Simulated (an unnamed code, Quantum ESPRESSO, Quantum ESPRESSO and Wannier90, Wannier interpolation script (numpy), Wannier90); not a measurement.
## NaVSe2: intrinsic Hall effects

Wanted: a Wannier model of NaVSe2 with spin–orbit coupling, checked against the run, and its Hall response.

Program: Quantum ESPRESSO and Wannier90. Level of theory: PBE, plane waves, spinors with spin–orbit coupling; Wannier interpolation. Results are calculated unless marked as measured.

This is a report of a sequence of runs, with most program output left out.

### 1. Starting point

The structure is trigonal, space group R-3m (No. 166). Conventional cell: a = 3.763 Å, b = 3.763 Å, c = 20.312 Å, α = 90.00°, β = 90.00°, γ = 120.00°. Nearest to Na lie 6 Se at 2.94 Å. Nearest to V lie 6 Se at 2.59 Å. Nearest to Se lie 3 V at 2.59 Å and 3 Na at 2.94 Å. Farther neighbours and most contacts between anions are not listed.

The cell is taken from the Materials Project. The cell comes from a database of computed structures and need not be a phase that has been made.

### 2. Self-consistent run

Anomalous and spin Hall currents need spin–orbit coupling here, so the states are spinors from the start. The run fixes the density and the energy scale for the windows of the Wannier step. With the coupling on, the direction of the moments lowers the symmetry and decides which components may be finite.

Starting order: parallel moments, majority spin along (0.00, 0.00, 1.00).

Contents of scf.in:

```
&control
  calculation = 'scf', prefix = 'w', outdir = './tmp', pseudo_dir = './pseudo'
/
&system
  ibrav = 0, nat = 4, ntyp = 3
  ecutwfc = 66
  occupations = 'smearing', smearing = 'fd', degauss = 0.003675
  nbnd = 67
  noncolin = .true., lspinorb = .true.
  starting_magnetization(2) = 0.231, angle1(2) = 0.0000, angle2(2) = 0.0000
/
&electrons
  conv_thr = 1e-09, mixing_beta = 0.4, mixing_mode = 'plain', electron_maxstep = 100
/
CELL_PARAMETERS angstrom
 1.88152728 1.08630028 6.77054485
 -1.88152728 1.08630028 6.77054485
 0.00000000 -2.17260057 6.77054485
ATOMIC_SPECIES
 Na 1.0 Na.upf
 V 1.0 V.upf
 Se 1.0 Se.upf
ATOMIC_POSITIONS crystal
 Na 0.50000000 0.50000000 0.50000000
 V 0.00000000 0.00000000 0.00000000
 Se 0.26388690 0.26388690 0.26388690
 Se 0.73611310 0.73611310 0.73611310
K_POINTS automatic
 5 5 5 0 0 0
```

Command:

```
OMP_NUM_THREADS=1 mpirun -n 4 pw.x -nk 4 -in scf.in > scf.out
```

The job ended after 3.4 min (4 MPI ranks of Arm Neoverse V2, shared host; 14 min of CPU time).

This step gave:

```
Fermi energy           : 9.089 eV
magnetization          : 0, 0, 2 μB
absolute magnetization : 2.48 μB
```

Spin moment in the sphere by atom:

```csv
atom,x (μB),y (μB),z (μB),size
Na1,0.00,0.00,0.00,0.00
V2,0.00,0.00,1.91,1.91
Se3,0.00,0.00,-0.09,0.09
Se4,0.00,0.00,-0.09,0.09
```

The run ends ferromagnetic, in the typed pattern.

### 3. Reference path

A path that lies mostly off the mesh serves as the test of the interpolation.

Contents of bands.in:

```
&control
  calculation = 'bands', prefix = 'w', outdir = './tmp', pseudo_dir = './pseudo', verbosity = 'low'
/
&system
  ibrav = 0, nat = 4, ntyp = 3
  ecutwfc = 66
  occupations = 'smearing', smearing = 'fd', degauss = 0.003675
  nbnd = 67
  noncolin = .true., lspinorb = .true.
  starting_magnetization(2) = 0.231, angle1(2) = 0.0000, angle2(2) = 0.0000
/
&electrons
  conv_thr = 1e-09, mixing_beta = 0.4, mixing_mode = 'plain', electron_maxstep = 100, diago_full_acc = .true.
/
CELL_PARAMETERS angstrom
 1.88152728 1.08630028 6.77054485
 -1.88152728 1.08630028 6.77054485
 0.00000000 -2.17260057 6.77054485
ATOMIC_SPECIES
 Na 1.0 Na.upf
 V 1.0 V.upf
 Se 1.0 Se.upf
ATOMIC_POSITIONS crystal
 Na 0.50000000 0.50000000 0.50000000
 V 0.00000000 0.00000000 0.00000000
 Se 0.26388690 0.26388690 0.26388690
 Se 0.73611310 0.73611310 0.73611310
K_POINTS crystal_b
6
 0.00000000 0.00000000 0.00000000 10
 0.50000000 0.50000000 0.50000000 10
 0.81617159 0.18382841 0.50000000 10
 0.50000000 -0.18382841 0.18382841 10
 0.50000000 0.00000000 0.00000000 10
 0.00000000 0.00000000 0.00000000 10
```

Command:

```
OMP_NUM_THREADS=1 mpirun -n 4 pw.x -nk 4 -in bands.in > bands.out
```

The job ended after 4.6 min (4 MPI ranks; 18 min of CPU time).

### 4. Non-self-consistent run

This interface needs every point of a uniform mesh, without symmetry, and many empty states for the outer window.

Contents of nscf.in:

```
&control
  calculation = 'nscf', prefix = 'w', outdir = './tmp', pseudo_dir = './pseudo', verbosity = 'low'
/
&system
  ibrav = 0, nat = 4, ntyp = 3
  ecutwfc = 66
  occupations = 'smearing', smearing = 'fd', degauss = 0.003675
  nbnd = 80
  noncolin = .true., lspinorb = .true.
  starting_magnetization(2) = 0.231, angle1(2) = 0.0000, angle2(2) = 0.0000
  nosym = .true., noinv = .true.
/
&electrons
  conv_thr = 1e-09, mixing_beta = 0.4, mixing_mode = 'plain', electron_maxstep = 100, diago_full_acc = .true.
/
CELL_PARAMETERS angstrom
 1.88152728 1.08630028 6.77054485
 -1.88152728 1.08630028 6.77054485
 0.00000000 -2.17260057 6.77054485
ATOMIC_SPECIES
 Na 1.0 Na.upf
 V 1.0 V.upf
 Se 1.0 Se.upf
ATOMIC_POSITIONS crystal
 Na 0.50000000 0.50000000 0.50000000
 V 0.00000000 0.00000000 0.00000000
 Se 0.26388690 0.26388690 0.26388690
 Se 0.73611310 0.73611310 0.73611310
K_POINTS crystal
64
 0.0000000000 0.0000000000 0.0000000000 0.01562500
 0.0000000000 0.0000000000 0.2500000000 0.01562500
 0.0000000000 0.0000000000 0.5000000000 0.01562500
 ... (the rest of the uniform mesh)
```

Command:

```
OMP_NUM_THREADS=1 mpirun -n 4 pw.x -nk 4 -in nscf.in > nscf.out
```

Elapsed: 7.6 min, on 4 MPI ranks; 30 min of CPU time.

### 5. Overlaps, projections and spin matrices

Overlaps between neighbouring points give spreads and the position operator; the spin matrices serve the spin current.

Contents of pw2wan.in:

```
&inputpp
  outdir = './tmp', prefix = 'w', seedname = 'w'
  write_mmn = .true., write_amn = .true., write_spn = .true., spn_formatted = .true.
/
```

Command:

```
OMP_NUM_THREADS=1 mpirun -n 4 pw2wannier90.x -in pw2wan.in > pw2wannier90.out
```

Wall time 46 s (4 MPI ranks); 3.1 min of CPU time.

### 6. Wannier90

The subspace is chosen for smoothness across the zone with the frozen states kept; with no localisation steps the functions are the projections of the trial orbitals on that subspace.

Contents of w.win:

```
num_wann = 28
num_bands = 44
exclude_bands = 1-36
dis_win_max = 19.22
dis_froz_max = 11.09
dis_num_iter = 100
dis_conv_tol = 1e-7
dis_mix_ratio = 0.8
num_iter = 0
conv_tol = 1e-6
conv_window = 4
num_print_cycles = 50
guiding_centres = true
spinors = true
spn_formatted = true
write_u_matrices = true
begin projections
f=0.000000,0.000000,0.000000:s;d
f=0.263887,0.263887,0.263887:s;p
f=0.736113,0.736113,0.736113:s;p
end projections
begin unit_cell_cart
ang
 1.88152728 1.08630028 6.77054485
 -1.88152728 1.08630028 6.77054485
 0.00000000 -2.17260057 6.77054485
end unit_cell_cart
begin atoms_frac
Na 0.50000000 0.50000000 0.50000000
V 0.00000000 0.00000000 0.00000000
Se 0.26388690 0.26388690 0.26388690
Se 0.73611310 0.73611310 0.73611310
end atoms_frac
mp_grid = 4 4 4
begin kpoints
 0.0000000000 0.0000000000 0.0000000000
 0.0000000000 0.0000000000 0.2500000000
 0.0000000000 0.0000000000 0.5000000000
 ... (the rest of the uniform mesh)
end kpoints
```

Command:

```
OMP_NUM_THREADS=1 mpirun -n 4 wannier90.x w > wannier90.out
```

Wannier90's subspace iteration was stopped at its cap, which is common practice; the check of the interpolation is the first test of the model.

Read from the output:

```yaml
gauge_invariant_spread: 37.38 Å²
diagonal_spread: 0.03872 Å²
off_diagonal_spread: 11.51 Å²
total_spread: 48.92 Å²
```

### 7. Check of the interpolation

Before any sum the model is held against the path.

Contents of w.win:

```
(the same file with)
geninterp = true
```

Command:

```
OMP_NUM_THREADS=1 postw90.x w > geninterp.out
```

Wannier model against the run's bands. Electronic bands along the path, in eV, zero at the Fermi level; # counts the bands kept:

```csv
point,#11,#12,#13,#14,#15,#16,#17,#18
Γ,-0.54,-0.47,-0.37,-0.32,-0.24,1.40,1.40,1.64
halfway,-0.66,-0.57,-0.37,-0.28,-0.15,1.40,1.40,1.84
T,-0.69,-0.63,-0.41,-0.33,-0.11,1.40,1.40,1.90
halfway,-1.47,-1.42,-0.53,-0.06,0.23,1.56,1.60,1.71
H2,-2.39,-2.33,-0.47,-0.03,0.02,1.66,1.70,1.82
halfway,-2.43,-2.34,-0.47,-0.03,0.04,1.66,1.71,1.80
H0,-2.41,-2.32,-0.47,-0.02,0.03,1.68,1.70,1.78
halfway,-2.52,-2.45,-0.44,-0.10,0.03,1.60,1.64,1.88
L,-1.95,-1.95,-0.73,-0.20,-0.04,1.09,1.87,2.10
halfway,-1.22,-1.21,-0.64,0.07,0.11,1.29,1.43,2.11
Γ,-0.54,-0.47,-0.37,-0.32,-0.24,1.40,1.40,1.64
```

The same for DFT:

```csv
point,#11,#12,#13,#14,#15,#16,#17,#18
Γ,-0.54,-0.47,-0.37,-0.32,-0.24,1.40,1.40,1.64
T,-0.69,-0.63,-0.41,-0.33,-0.11,1.40,1.40,1.90
H2,-2.40,-2.30,-0.47,-0.02,0.03,1.62,1.68,1.73
H0,-2.40,-2.30,-0.47,-0.02,0.03,1.62,1.68,1.73
L,-1.95,-1.95,-0.73,-0.20,-0.04,1.09,1.87,2.10
Γ,-0.54,-0.47,-0.37,-0.32,-0.24,1.40,1.40,1.64
```

Read from the output:

```yaml
miss_along_the_path_near_the_fermi_energy_r_m_s: 0.0177 eV
miss_along_the_path_near_the_fermi_energy_largest: 0.1233 eV
```

### 8. Hall conductivity by postw90

postw90 sums the same curvature point by point at zero temperature, here on a coarse mesh as a check of size and sign.

Contents of w.win:

```
(the same file with)
berry = true
berry_task = ahc
berry_kmesh = 20 20 20
berry_curv_adpt_kmesh = 5
berry_curv_adpt_kmesh_thresh = 50
fermi_energy_min = 8.0892
fermi_energy_max = 10.0892
fermi_energy_step = 0.1
```

Command:

```
OMP_NUM_THREADS=1 mpirun -n 4 postw90.x w > ahc.out
```

T = 0 K, mesh [20, 20, 20]. Anomalous Hall conductivity against shift of the Fermi energy, zero at the Fermi energy typed for the model:

```csv
shift of the Fermi energy (eV),zx (S/cm),xy (S/cm)
-1.000,13.8,410
-0.900,65.2,299
-0.800,18.4,404
-0.700,5.2,420
-0.600,7,222
-0.500,0.6,-112
-0.400,0.6,-468
-0.300,-1.7,-342
-0.200,-7.6,-96.5
-0.100,-15.7,-14.8
0.000,-3.5,137
0.100,47.3,185
0.200,5.4,8
0.300,2.7,-6.7
0.400,0,0
0.500,0,0
0.600,0,0
0.700,0,0
0.800,0,0
0.900,0,-0.2
1.000,0,-0.9
```

The scan is centred on the Fermi energy typed for the model. At zero temperature and on this coarse mesh it is a rough check: at zero shift it gives (0, -4, 137) S/cm, and the dense sum at 300 K, made further on, gives (0, 0, 310). The two lie far apart, so the check confirms nothing.

### 9. Sums over the zone

The Berry curvature peaks sharply where spin–orbit coupling splits states near the Fermi energy, so the sum is repeated on finer meshes, and a temperature smooths the occupation step.

A script takes Wannier90's subspace and gauge as they are, with no iterations of its own, and reads the exact spin matrices. Pairs of states closer than 0.02 eV are damped in the spin and orbital sums (the key broadening serves the optics alone). Meshes are rounded to multiples of the Wannier mesh, and the results are averaged over the point group, which imposes its zeros and equalities. Vectors are given as (σ_yz, σ_zx, σ_xy). The axis is that of the majority spin, which the programs print as a positive magnetization (up less down electrons); the magnetic moment of electrons points against their spin, so papers that count along it give the other sign.

Contents of berry.in:

```
seed = w
model = wannier90
reduce_mesh = true
fermi_energy = 9.08922
temperature = 300
threads = 4
electrons = 18
moments = -0.000 0.000 -0.004  0.000 -0.000 1.907  0.000 0.000 -0.087  0.000 0.000 -0.087
meshes = 24 24 24  52 52 52  80 80 80
outer_window = -4.87 19.22
frozen_window = -4.87 11.09
broadening = 0.2
plane = -0.0 -0.5 -0.5  0 1 0  0 0 1
plane_points = 61
node_window = 0.2
node_mesh = 14
```

Command:

```
python berry.py berry.in
```

Run time: 42 s. Hardware: 4 threads; peak memory 0.28 GiB.

The model follows the run's bands within 1.5 eV of the Fermi energy to 18 meV r.m.s. and 123 meV at worst, inside the 50 and 400 meV that were set as limits.

On the meshes from coarse to fine the Hall conductivity along the spin axis at 300 K reads 326, 308 and 310 S/cm. The last step changes it by under 1 %, so at the Fermi energy the sum has settled for this model.

On the meshes from coarse to fine the spin Hall component z:xy at 300 K reads -142, -136 and -137 (hbar/e) S/cm. The last step changes it by under 1 %, so at the Fermi energy the sum has settled for this model.

T = 300 K, mesh [80, 80, 80]. Anomalous Hall conductivity, xy against shift of the Fermi energy, zero at the neutral filling:

shift of the Fermi energy (eV), anomalous Hall conductivity, xy (S/cm) and a bar from the least value:
```
    -1.50        -34 ################
    -1.35        -14 #################
    -1.20         48 ###################
    -1.05        188 ########################
    -0.95        225 #########################
    -0.80        369 ##############################
    -0.65        309 ############################
    -0.50        -93 ##############
    -0.35       -498 
    -0.20        -93 ##############
    -0.05        258 ##########################
     0.00        310 ############################
     0.05        269 ###########################
     0.20         30 ##################
     0.35         -2 #################
     0.50          0 #################
     0.65          0 #################
     0.80          0 #################
     0.95          0 #################
     1.05         -1 #################
     1.20         -5 #################
     1.35          5 #################
     1.50        190 ########################
```

T = 300 K, mesh [80, 80, 80]. The anomalous Nernst conductivity, xy by shift of the Fermi energy, zero at the neutral filling:

```csv
shift of the Fermi energy (eV),"anomalous Nernst conductivity, xy (A/(m K))"
-1.50,-0.191
-1.40,-0.1
-1.30,-0.264
-1.20,-0.514
-1.10,-0.714
-1.00,-0.275
-0.90,-0.554
-0.80,-0.788
-0.65,1.02
-0.55,2.47
-0.45,2.97
-0.35,-0.807
-0.25,-2.13
-0.15,-1.20
-0.05,-1.90
0.00,0.17
0.05,0.617
0.15,1.31
0.25,0.241
0.35,-0.02
0.45,-0.004
0.55,0
0.65,0
0.80,0.001
0.90,0.003
1.00,0.007
1.10,0.031
1.20,-0.044
1.30,-0.041
1.40,-0.67
1.50,-1.28
```

Bands and moments of 0 K. The anomalous Nernst conductivity, xy by T:

```csv
T (K),"anomalous Nernst conductivity, xy (A/(m K))"
50,0.881
100,1.31
150,1.17
200,0.823
300,0.17
400,-0.229
500,-0.462
```

T = 300 K, mesh [80, 80, 80]. Table of spin Hall conductivity, z:xy by shift of the Fermi energy, zero at the neutral filling:

```csv
shift of the Fermi energy (eV),"spin Hall conductivity, z:xy ((hbar/e) S/cm)"
-1.50,124
-1.40,185
-1.35,210
-1.25,249
-1.20,262
-1.10,272
-1.00,268
-0.95,256
-0.85,209
-0.75,152
-0.70,140
-0.60,108
-0.55,107
-0.45,257
-0.35,260
-0.30,196
-0.20,54
-0.10,-31.7
-0.05,-113
0.00,-137
0.05,-120
0.10,-92
0.20,-12
0.30,3
0.35,2.2
0.45,0.9
0.55,0.8
0.60,0.8
0.70,0.8
0.75,0.8
0.85,0.8
0.95,0.5
1.00,0.4
1.10,0.1
1.20,1.1
1.25,1.7
1.35,7.6
1.40,18.1
1.50,70.7
```

Sign(Ω) log10(1 + |Ω|/Å²), Ω along z of the filled states over k along [0.0, 1.0, 0.0] and k along [0.0, 0.0, 1.0].

Ten even steps from '_' (-1.90) to '@' (1.74), each cell a mean:
```
++++++++++++====++++++++++++++++++++++++====----++++++++++++
++++++++++************++++++++++++++++====--..--++++++++++++
++++++++##%%%%####****++++++++++========--::____--++++++++++
++++**%%@@@@%%##**++++++================--::::++##**==++++++
==**##%%%%##**++++++======--====++++++++====**@@@@==..++====
==++**####**++++==========++++++++++++++++++++**==..____::--
++++******++++======++++++++++++++****++++++++==----::----==
++******++++======++++++++++**######**====++++============++
++++++++++======++++++++**######****####****++++++======++++
++++++++++==--==++++++**##**========**##**++++++======++++++
++++++++==--==++++++**##**==========####**++++++====++++++++
++++++++====++++++**####==========**##**++++++==--==++++++++
++++++======++++++**##**========**##**++++++==--==++++++++++
++++======++++++****####****######**++++++++======++++++++++
++============++++====**######**++++++++++======++++******++
==----::----==++++++++****++++++++++++++======++++******++++
--::____..==**++++++++++++++++++++==========++++**####**++==
====++..==@@@@**====++++++++====--======++++++**##%%%%##**==
++++++==**##++::::--================++++++**##%%@@@@%%**++++
++++++++++--____::--========++++++++++****####%%%%##++++++++
++++++++++++--..--====++++++++++++++++************++++++++++
++++++++++++----====++++++++++++++++++++++++====++++++++++++
```
Columns: k along [0.0, 1.0, 0.0] from -0.5 to 0.5; rows upwards: k along [0.0, 0.0, 1.0] from -0.5 to 0.5.

### 10. Spin Hall conductivity by postw90

postw90 gives one component by its own formula, as a check of size and sign.

Contents of w.win:

```
(the same file with)
berry = true
berry_task = shc
shc_method = qiao
berry_kmesh = 24 24 24
shc_alpha = 1
shc_beta = 2
shc_gamma = 3
kubo_adpt_smr = false
kubo_smr_fixed_en_width = 0.1
fermi_energy_min = 8.0892
fermi_energy_max = 10.0892
fermi_energy_step = 0.1
```

Command:

```
OMP_NUM_THREADS=1 mpirun -n 4 postw90.x w > shc.out
```

T = 0 K, mesh [24, 24, 24]. Spin Hall conductivity, z:xy against shift of the Fermi energy, zero at the Fermi energy typed for the model:

```csv
shift of the Fermi energy (eV),"spin Hall conductivity, z:xy ((hbar/e) S/cm)"
-1.000,215
-0.900,172
-0.800,129
-0.700,75
-0.600,95
-0.500,170
-0.400,236
-0.300,158
-0.200,46
-0.100,-2
0.000,-75.3
0.100,-54.8
0.200,-2.2
0.300,5
0.400,3.2
0.500,3.2
0.600,3.2
0.700,3.2
0.800,3.2
0.900,3
1.000,2.7
```

The scan is centred on the Fermi energy typed for the model. At zero temperature and on this coarse mesh it is a rough check: at zero shift it gives -75.3, and the dense sum at 300 K gave -137 for this component. The two also damp close pairs of states differently (0.1 and 0.02 eV), which matters where spin–orbit splittings are that small.

### 11. A check by hand

The volume an atom is 20.76 Å³, and its cube root, d = 2.75 Å, serves as a length scale. One conductance quantum over that length gives (e²/h)/d = 3.874×10⁻⁵ S / 2.75×10⁻⁸ cm = 1409 S/cm. The computed 310 S/cm is 0.22 of that. For a sample with a resistivity of 50 μΩ cm (σ = 2×10⁴ S/cm, a value assumed for the example) the Hall angle would be 310/20000 = 1.6 %.

### 12. Outcome

- state: ferromagnetic
- anomalous Hall conductivity at 300 K (yz, zx, xy): 0, 0, 310 S/cm
- anomalous Nernst conductivity at 300 K (yz, zx, xy): 0, 0, 0.17 A/(m K)
- spin Hall conductivity z:xy (spin:current,field) at 300 K: -137 (hbar/e) S/cm
- Wannier functions: 28, miss along the path 18 meV r.m.s. near the Fermi energy

At 300 K the intrinsic Hall conductivity along the spin axis is 310 S/cm. The spin Hall conductivity z:xy is -137 (hbar/e) S/cm. Within ±1.0 eV this spin Hall component is largest in size, about 278, with the Fermi energy shifted by -0.40 eV, and it changes sign in that range; away from zero shift the mesh wasn't checked. A shift of the Fermi energy by ±0.1 eV moves the largest component between 78.4 and 310 S/cm, so doping, disorder or another functional can change it much. The Nernst value follows the slope of the Hall curve: the Mott formula on that slope gives -0.079 A/(m K) against 0.17 from the full integral, so the curve bends within a few kT and the linear formula is rough. The curvature is concentrated in small spots (up to 317 Å² on the map), which is why the sums need dense meshes. In the results only the spin Hall component with the spin along the moments is given; where spin–orbit splittings are small, it also hangs on the damping of close pairs (0.02 eV here). Only the intrinsic part is computed; wherever there are carriers, scattering adds side-jump and skew parts of either sign. The typed magnetic state was kept; it was not shown to be the lowest, and a real sample may order otherwise. The cell comes from a database of computed structures and need not be a phase that has been made.

[Logs and program files are shortened in this print: banners, set-up blocks, solver, clock and traceback lines can be left out without a mark of their own.]

[Logs are printed without paths, hosts, clocks, repeated set-up lines and the standing remarks that a program may print on its own settings, such as how far it seeks lower states.]

[Hosts, paths, dates, database ids (printed as entryN), source tags and the programs' standing remarks are cut or masked in the printed files.]

[Where a cell is said to come from a database of computed structures, the database is the Materials Project.]

[Lattice constants of own cells that a recipe calls measured were typed without a cited source.]

[This study's Quantum ESPRESSO runs used version 7.5.]
